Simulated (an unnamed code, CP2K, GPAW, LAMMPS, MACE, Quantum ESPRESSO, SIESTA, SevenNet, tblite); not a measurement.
# GPAW on glassy 97GeO2-3Na2O (mol %) (93 atoms): settings against a plane-wave reference

How do the settings of GPAW change the result for glassy 97GeO2-3Na2O (mol %) (93 atoms)? A plane-wave run serves as the yardstick.

Program: GPAW 26.7.0. Level of theory: the method is named at each step. Results are calculated unless marked as measured.

### Step 1. The structure

The cell holds 93 atoms: 30 Ge, 2 Na and 61 O. Cell: a = 11.292 Å, b = 11.292 Å, c = 11.292 Å, α = 90.0°, β = 90.0°, γ = 90.0°. 93 atoms (30 Ge, 2 Na, 61 O) placed at random at 3.66 g/cm³, melted at 4000 K for 10 ps at fixed volume with the Morse and Coulomb pair potential with partial charges (Pedone, Malavasi, Menziani, Cormack and Segre, J. Phys. Chem. B 110, 11780 (2006)). Quenched from 4000 K to 300 K at 60 K/ps and fixed volume, held 10 ps at zero pressure.

The yardstick, on the same geometry:

| Quantity | Value |
| --- | --- |
| method | Kohn-Sham DFT, PBE, SSSP efficiency 1.3.0 pseudopotentials, plane waves (Quantum ESPRESSO 7.5); sssp-pbe-1.3.0-efficiency, cutoffs 60/480 Ry, Γ point |
| r.m.s. force component | 1.217 eV/Å |
| longest force | 4.2 eV/Å |
| pressure | 6.422 GPa |
| gap (highest filled to lowest empty level) | 0.9486 eV |
| time | 5.1 min on 4 MPI ranks of Arm Neoverse V2, shared host |
| CPU time | 21 min |

### Step 2. PBE, LCAO dzp, h 0.18 Å

Method: Kohn-Sham DFT, PBE, PAW, atomic orbitals (dzp).

Input file run.py:

```python
import numpy as np
from ase.io import read
from gpaw import GPAW, FermiDirac

atoms = read("structure.xyz")
atoms.calc = GPAW(
    mode="lcao",
    basis="dzp",
    h=0.18,
    xc="PBE",
    kpts={"size": (1, 1, 1), "gamma": True},
    occupations=FermiDirac(0.05),
    maxiter=200,
    symmetry={"point_group": False},
    txt="gpaw.txt",
)
energy = atoms.get_potential_energy(force_consistent=True)
forces = atoms.get_forces()
print(f"energy {energy:.6f} eV")
print("forces (eV/A)")
for i, (a, f) in enumerate(zip(atoms, forces)):
    print(f"{i:4d} {a.symbol:2s} {f[0]:10.5f} {f[1]:10.5f} {f[2]:10.5f}")
print(f"Fermi level {atoms.calc.get_fermi_level():.4f} eV")
for k in range(len(atoms.calc.get_ibz_k_points())):
    for s in range(atoms.calc.get_number_of_spins()):
        e = atoms.calc.get_eigenvalues(kpt=k, spin=s)
        n = np.searchsorted(e, atoms.calc.get_fermi_level())
        print(f"k {k} spin {s} levels about the Fermi level:", np.round(e[max(n - 6, 0):n], 4).tolist(), "|", np.round(e[n:n + 6], 4).tolist())
```

Input file structure.xyz:

```xyz
93
Lattice="11.29216 0.00000 0.00000 0.00000 11.29216 0.00000 0.00000 0.00000 11.29216" Properties=species:S:1:pos:R:3 pbc="T T T"
Ge 10.32657 3.06706 9.61403
Ge 3.54811 8.70750 4.26245
Ge 0.36948 0.26345 8.92916
Ge 10.91048 8.50119 10.00203
Ge 3.46489 1.52647 8.34694
Ge 6.41824 6.13627 9.01318
Ge 6.22898 7.17764 2.84856
Ge 9.21508 9.40795 5.46078
Ge 6.09099 4.82672 5.16944
Ge 1.46775 2.11423 4.40620
Ge 0.67900 5.14900 5.77108
Ge 4.49530 11.26190 2.58647
Ge 7.81259 10.90111 2.72932
Ge 7.54282 11.17754 7.70509
Ge 9.22547 7.66049 1.54556
Ge 5.87249 4.62437 0.75646
Ge 0.75341 7.39524 3.40233
Ge 9.54142 2.30665 3.85684
Ge 4.55977 1.93853 11.19155
Ge 4.35290 9.94986 7.26007
Ge 4.42879 2.98418 3.14114
Ge 3.57837 4.96098 7.38586
Ge 7.01751 11.19821 11.04735
Ge 8.38386 3.02867 6.90391
Ge 0.94696 10.63270 5.90072
Ge 9.39790 6.70359 7.43216
Ge 2.26645 7.01130 0.35017
Ge 9.09233 4.28673 1.32130
Ge 4.79194 8.77920 10.29551
Ge 2.13444 4.16285 10.19998
Na 2.08679 7.67212 8.16796
Na 1.02126 4.35110 2.21631
O 7.94968 6.23056 8.29409
O 2.23540 5.16390 0.32375
O 0.42594 5.90986 4.23648
O 5.68764 10.04946 11.04870
O 4.46876 4.74643 5.74048
O 8.44224 9.87928 3.98523
O 1.92915 0.97384 9.03170
O 3.43282 10.11597 3.22143
O 0.57737 3.68678 9.60669
O 4.13812 9.30790 8.84029
O 3.79315 0.29936 7.22687
O 1.04125 7.64581 10.57296
O 4.34895 9.04344 5.76239
O 6.10590 10.29427 7.43284
O 1.70410 0.55907 4.98459
O 5.47331 6.02471 1.65859
O 7.60335 1.55154 7.25499
O 10.55275 5.50052 6.74390
O 9.27640 3.45179 8.36444
O 7.25578 4.18329 6.31943
O 2.06997 5.61966 6.63042
O 0.98027 3.45676 5.36445
O 0.12647 10.05059 9.57778
O 10.50227 1.39684 9.73204
[... 33 atom lines left out ...]
O 7.74800 11.16490 9.39801
O 11.18263 1.79331 3.71264
O 3.17863 2.90976 10.73365
O 2.70402 2.89463 3.47482
```

Started as:

```
OMP_NUM_THREADS=1 python run.py > output.txt
```

Output:

```text
energy -520.814535 eV
forces (eV/A)
   0 Ge   -1.73728   -0.13769    2.73392
   1 Ge    3.00532    2.87047    0.78951
   2 Ge   -0.23733    4.51741   -2.41363
   3 Ge   -2.03552   -2.17870    2.79751
   4 Ge   -2.91198    2.51653   -1.12604
   5 Ge   -3.35368   -1.81363    1.22023
   6 Ge   -1.83973   -3.23792    0.20252
   7 Ge    0.63224    0.38283   -0.60824
   8 Ge   -0.37923    0.09127    2.21690
   9 Ge   -1.11552    0.76736    0.27949
  10 Ge   -0.13819   -1.70027    0.44723
  11 Ge    0.60404    1.58169   -2.12695
  12 Ge    0.86025    1.19149    2.37020
  13 Ge   -1.16968    0.17218   -0.71929
  14 Ge    0.47143   -2.29627    1.36120
  15 Ge   -0.49277    1.12841   -0.16218
  16 Ge   -2.53728    0.72945   -1.43947
  17 Ge    0.13353   -1.06574   -0.84624
  18 Ge   -0.12989   -1.61909    0.21755
  19 Ge    0.19729    1.73041   -1.24570
  20 Ge   -0.81004   -0.82290    0.32532
  21 Ge    1.23662   -2.07985    0.40178
  22 Ge    0.08353    0.67110   -1.55127
  23 Ge    0.61981   -0.65162    0.39001
[...]
85 O     1.12032    3.48818   -1.96111
  86 O    -0.32660   -1.49351   -0.40002
  87 O    -1.15062   -1.47573   -1.62852
  88 O     1.10870   -1.27845   -1.81294
  89 O     1.32869   -0.23256    3.96237
  90 O     0.72200   -1.38783   -2.21833
  91 O    -0.87315   -0.47038    0.58399
  92 O    -0.97344    2.13694   -1.96255
Fermi level 2.8108 eV
k 0 spin 0 levels about the Fermi level: [1.574, 1.6462, 1.7246, 1.8716, 2.104, 2.4089] | [3.2125, 4.4268, 4.6666, 4.9691, 5.1367, 5.2893]
```

gpaw.txt:

```text
Input parameters:
  mode=LCAO(),
  basis={'default': 'dzp'},
  h=0.18,
  kpts=MonkhorstPack(size=(1, 1, 1), gamma=True),
  maxiter=200,
  occupations=Occupations(name='fermi-dirac', width=0.05, fixmagmom=False),
  symmetry=Symmetry(point_group=False),
  xc=XC(name='PBE')
Unit cell  # Å
| periodic |         x |         y |         z |   lengths |    angles |
|----------|-----------|-----------|-----------|-----------|-----------|
|      yes | 11.292160 |  0.000000 |  0.000000 | 11.292160 | 90.000000 |
|      yes |  0.000000 | 11.292160 |  0.000000 | 11.292160 | 90.000000 |
|      yes |  0.000000 |  0.000000 | 11.292160 | 11.292160 | 90.000000 |
Number of symmetries: 1
Symmetry operations  # r_c * U_cc + t_c -> r_c
|   | kind |            matrix            |
|---|------|------------------------------|
| 0 |  E   |  1, 0, 0,  0, 1, 0,  0, 0, 1 |
BZ-sampling:
  Number of BZ points: 1
  Number of IBZ points: 1
  Monkhorst-Pack size: [1, 1, 1]
  Monkhorst-Pack shift: [0, 0, 0]
[... lines left out ...]
  MSR1-Mixer
occupation numbers:
  Fermi-Dirac:
    width: 0.0500  # eV
FastPoissonSolver using
    Stencil: 6*3+1=19 point O(h^6) finite-difference Laplacian
xc functional:
  name: PBE with 2 nearest neighbor stencil
interpolation: tri-quintic # 5. degree polynomial
convergence criteria:
- Maximum [total energy] change in last 3 cyles: 0.0005 eV / valence electron
- Maximum integral of absolute [dens]ity change: 0.0001 electrons / valence electron
- Maximum integral of absolute [eigenst]ate change: 4e-08 eV^2 / valence electron
maximum number of iterations: 200
SCF iterations
|iter     |      energy | eigst |  dens |
|---------|-------------|-------|-------|
|iter:   1| -598.493768 |      c|       |
|iter:   2| -579.818820 |      c| -0.74 |
|iter:   3| -521.912684 |      c| -0.80 |
|iter:   4| -521.038633 |      c| -1.43 |
|iter:   5| -520.952110 |      c| -1.73 |
|iter:   6| -520.836747c|      c| -2.32 |
|iter:   7| -520.818550c|      c| -2.68 |
|iter:   8| -520.814560c|      c| -2.95 |
|iter:   9| -520.814314c|      c| -3.43 |
|iter:  10| -520.814243c|      c| -3.85 |
|iter:  11| -520.814242c|      c| -4.33c|
Converged in 11 steps
Energy contributions relative to reference atoms: (reference = -1846258.346940)
Energy contributions:
  Kinetic:        1829.254771
  Coulomb:       -1599.092101
  Zero:             17.184582
  External:          0.000000
  Xc:             -768.161202
  Entropy:          -0.000586
  Spinorbit:         0.000000
  ----------------------------
  Free energy:    -520.814535
  Extrapolated:   -520.814242
dipole moment: (-43.546088, 109.815276, 53.574072)  # |e|*Ang
Fermi level: 2.811
Eigenvalues  # (at kpt = [0.000, 0.000, 0.000])
| band index |      eig [eV] | occ [0-2] |
|------------|---------------|-----------|
|          0 |       -21.316 |     2.000 |
|        ... |               |           |
|        242 |         1.394 |     2.000 |
|        243 |         1.481 |     2.000 |
[...]
|        257 |         5.484 |     0.000 |
|        ... |               |           |
|        303 |        10.123 |     0.000 |
Gap: 0.804 eV
Transition (v -> c):
  (s=0, k=0, n=249, [0.00, 0.00, 0.00]) -> (s=0, k=0, n=250, [0.00, 0.00, 0.00])
No difference between direct/indirect transitions
```

Banners, paths, timers and routine set-up lines are dropped from the logs unmarked, and long logs keep their key lines alone; longer cuts are marked.

Against the reference:

* r.m.s. force component: 1.597 eV/Å
* r.m.s. difference of force components: 474.5 meV/Å
* longest difference of force vectors: 1625 meV/Å
* force difference over r.m.s. force: 38.98 %
* slope of forces against the reference's: 1.285
* correlation of force components: 0.9793
* gap (highest filled to lowest empty level): 0.8036 eV
* gap difference: -0.145 eV

This run lies far from the reference in forces at the same functional. Basis and potentials both differ; the latter hold 500 valence electrons against the reference's 804.

Length of the force difference by element (eV/Å):

| element | atoms | mean | most |
| --- | --- | --- | --- |
| Ge | 30 | 0.59 | 1.1 |
| Na | 2 | 0.025 | 0.035 |
| O | 61 | 0.86 | 1.6 |

Levels nearest the highest filled one (eV from it): -0.83, -0.76, -0.68, -0.54, -0.30, 0.00, 0.80, 2.02, 2.26, 2.56, 2.73, 2.88.

Local excerpt of 9 atoms (numbers count through the whole input) about O72, picked at random; x, y, z are measured from there.

| atom | x | y | z | distance (Å) | Fx | Fy | Fz (eV/Å) |
| --- | --- | --- | --- | --- | --- | --- | --- |
| O72 | 0.00 | 0.00 | 0.00 | 0.00 | -0.14 | 2.38 | -0.56 |
| Ge7 | -1.36 | -0.67 | 0.78 | 1.70 | -1.84 | -3.24 | 0.20 |
| Ge15 | 1.64 | -0.19 | -0.53 | 1.73 | 0.47 | -2.30 | 1.36 |
| O82 | 1.90 | -1.89 | -0.79 | 2.79 | 1.33 | 0.13 | -0.60 |
| O48 | -2.12 | -1.82 | -0.41 | 2.82 | -1.49 | 2.41 | 1.21 |
| O71 | -0.97 | -1.69 | 2.16 | 2.91 | 2.43 | 1.87 | 0.22 |
| O38 | 0.85 | 2.03 | 1.91 | 2.92 | -0.54 | -1.74 | -0.80 |
| O78 | 2.86 | -0.01 | 0.68 | 2.94 | 1.23 | 1.64 | 2.88 |
| O83 | 2.14 | 0.50 | -1.95 | 2.94 | 0.83 | 2.76 | -4.34 |

Atoms are counted from 1 here, from 0 in the log.

Forces lie 39 % from the reference's.

### Step 3. PBE, LCAO dzp, h 0.16 Å

Method: Kohn-Sham DFT, PBE, PAW, atomic orbitals (dzp).

run.py: that of step 2 with these lines changed.

```diff
@@ -3,2 +3,3 @@
 from gpaw import GPAW, FermiDirac
+from ase.parallel import parprint as print
 
@@ -8,3 +9,3 @@
     basis="dzp",
-    h=0.18,
+    h=0.16,
     xc="PBE",
```

structure.xyz is that of step 2.

Started as:

```
OMP_NUM_THREADS=1 mpirun -np 2 gpaw python run.py > output.txt
```

Output:

```text
energy -524.334216 eV
forces (eV/A)
   0 Ge   -1.72679   -0.14059    2.72378
   1 Ge    3.00468    2.85607    0.77077
   2 Ge   -0.25103    4.52126   -2.40413
   3 Ge   -2.02539   -2.18686    2.82200
   4 Ge   -2.91163    2.53132   -1.14491
   5 Ge   -3.35642   -1.80784    1.20689
[...]
90 O     0.68320   -1.37246   -2.21979
  91 O    -0.88551   -0.45620    0.55734
  92 O    -0.99915    2.15667   -1.94516
Fermi level 2.8104 eV
k 0 spin 0 levels about the Fermi level: [1.5724, 1.6448, 1.7232, 1.8701, 2.1026, 2.4077] | [3.213, 4.4264, 4.666, 4.9685, 5.1362, 5.2887]
```

gpaw.txt:

```text
Input parameters:
  mode=LCAO(),
  basis={'default': 'dzp'},
  h=0.16,
  kpts=MonkhorstPack(size=(1, 1, 1), gamma=True),
  maxiter=200,
  occupations=Occupations(name='fermi-dirac', width=0.05, fixmagmom=False),
[... lines left out ...]
  Fermi-Dirac:
[... lines left out ...]
convergence criteria:
- Maximum [total energy] change in last 3 cyles: 0.0005 eV / valence electron
[... lines left out ...]
Converged in 11 steps
[... lines left out ...]
  Free energy:    -524.334216
[... lines left out ...]
Fermi level: 2.810
[... lines left out ...]
|        ... |               |           |
|        242 |         1.392 |     2.000 |
|        243 |         1.480 |     2.000 |
[...]
|        257 |         5.483 |     0.000 |
|        ... |               |           |
|        303 |        10.121 |     0.000 |
Gap: 0.805 eV
Transition (v -> c):
  (s=0, k=0, n=249, [0.00, 0.00, 0.00]) -> (s=0, k=0, n=250, [0.00, 0.00, 0.00])
No difference between direct/indirect transitions
```

Numbers from this run, and their distance from the reference:

| Item | Value |
| --- | --- |
| r.m.s. force component | 1.595 eV/Å |
| r.m.s. difference of force components | 471.9 meV/Å |
| longest difference of force vectors | 1612 meV/Å |
| force difference over r.m.s. force | 38.76 % |
| slope of forces against the reference's | 1.283 |
| correlation of force components | 0.9794 |
| gap (highest filled to lowest empty level) | 0.8053 eV |
| gap difference | -0.1433 eV |
| energy less the same-level run's | -37.85 meV/atom |
| r.m.s. force difference from the same-level run | 20.27 meV/Å |

This run lies far from the reference in forces at the same functional. Basis and potentials both differ; the latter hold 500 valence electrons against the reference's 804.

Against the first run (39 %), the force difference from the reference is 39 %: the change moves forces by 20 meV/Å r.m.s., so most of the difference comes from elsewhere.

### Step 4. PBE, LCAO sz(dzp), h 0.18 Å

Method: Kohn-Sham DFT, PBE, PAW, atomic orbitals (sz(dzp)).

run.py: that of step 3 with these lines changed.

```diff
@@ -3,3 +3,2 @@
 from gpaw import GPAW, FermiDirac
-from ase.parallel import parprint as print
 
@@ -8,4 +7,4 @@
     mode="lcao",
-    basis="dzp",
-    h=0.16,
+    basis="sz(dzp)",
+    h=0.18,
     xc="PBE",
```

structure.xyz is that of step 3.

Started as:

```
OMP_NUM_THREADS=1 python run.py > output.txt
```

Output:

```text
energy -436.988796 eV
forces (eV/A)
   0 Ge   -2.18432    0.51237    3.03816
   1 Ge    2.92162    2.66115    0.75173
   2 Ge   -0.45989    3.98994   -1.56460
   3 Ge   -2.11337   -1.82547    2.81864
   4 Ge   -3.36191    2.89140   -1.74835
   5 Ge   -2.87534   -1.93803    1.20868
   6 Ge   -2.27668   -2.65328    0.18276
   7 Ge    0.63688   -0.01445   -1.03895
   8 Ge    0.62364    0.40331    2.56629
   9 Ge   -1.04056    0.80128    0.34537
  10 Ge   -0.63554   -2.08835    0.66346
  11 Ge    0.58234    0.77739   -2.31920
[...]
88 O     1.26026   -1.15711   -1.77098
  89 O     1.04835   -0.26344    3.77060
  90 O     0.75861   -1.12043   -2.11686
  91 O    -0.90286   -0.39226    0.41661
  92 O    -1.08983    2.23717   -2.07387
Fermi level 3.4265 eV
k 0 spin 0 levels about the Fermi level: [2.5281, 2.6425, 2.7325, 2.7523, 2.9501, 3.1984] | [3.6543, 4.976, 5.241, 5.4681, 5.6755, 5.8317]
```

gpaw.txt:

```text
Input parameters:
  mode=LCAO(),
  basis={'default': 'sz(dzp)'},
  h=0.18,
  kpts=MonkhorstPack(size=(1, 1, 1), gamma=True),
  maxiter=200,
  occupations=Occupations(name='fermi-dirac', width=0.05, fixmagmom=False),
  symmetry=Symmetry(point_group=False),
  xc=XC(name='PBE')
[... lines left out ...]
  Fermi-Dirac:
[... lines left out ...]
convergence criteria:
- Maximum [total energy] change in last 3 cyles: 0.0005 eV / valence electron
[... lines left out ...]
Converged in 12 steps
[... lines left out ...]
  Free energy:    -436.988796
[... lines left out ...]
Fermi level: 3.427
[... lines left out ...]
|          0 |       -20.681 |     2.000 |
|        ... |               |           |
|        242 |         2.419 |     2.000 |
|        243 |         2.486 |     2.000 |
[...]
|        257 |         6.059 |     0.000 |
|        ... |               |           |
|        303 |        11.411 |     0.000 |
Gap: 0.456 eV
Transition (v -> c):
  (s=0, k=0, n=249, [0.00, 0.00, 0.00]) -> (s=0, k=0, n=250, [0.00, 0.00, 0.00])
No difference between direct/indirect transitions
```

Against the reference:

```yaml
r_m_s_force_component: 1.553 eV/Å
r_m_s_difference_of_force_components: 528.2 meV/Å
longest_difference_of_force_vectors: 2846 meV/Å
force_difference_over_r_m_s_force: 43.39 %
slope_of_forces_against_the_reference_s: 1.22
correlation_of_force_components: 0.9561
spacing_of_highest_filled_and_lowest_empty_level: 0.4559 eV
gap_difference: -0.4927 eV
```

This is a coarse setting, run to see what it loses.

Against the first run (39 %), the force difference from the reference is 43 %, with 378 basis functions against 1217: the smaller basis costs accuracy.

(Continued in part 2 of 2.)

[Also dropped from logs without a mark: logging warnings of Python, and SIESTA's first energy breakdown and zero terms.]

[Logs are printed without paths, hosts, clocks, repeated set-up lines and the standing remarks that a program may print on its own settings, such as how far it seeks lower states.]

[Hosts, paths, dates, database ids (printed as entryN), source tags and the programs' standing remarks are cut or masked in the printed files.]
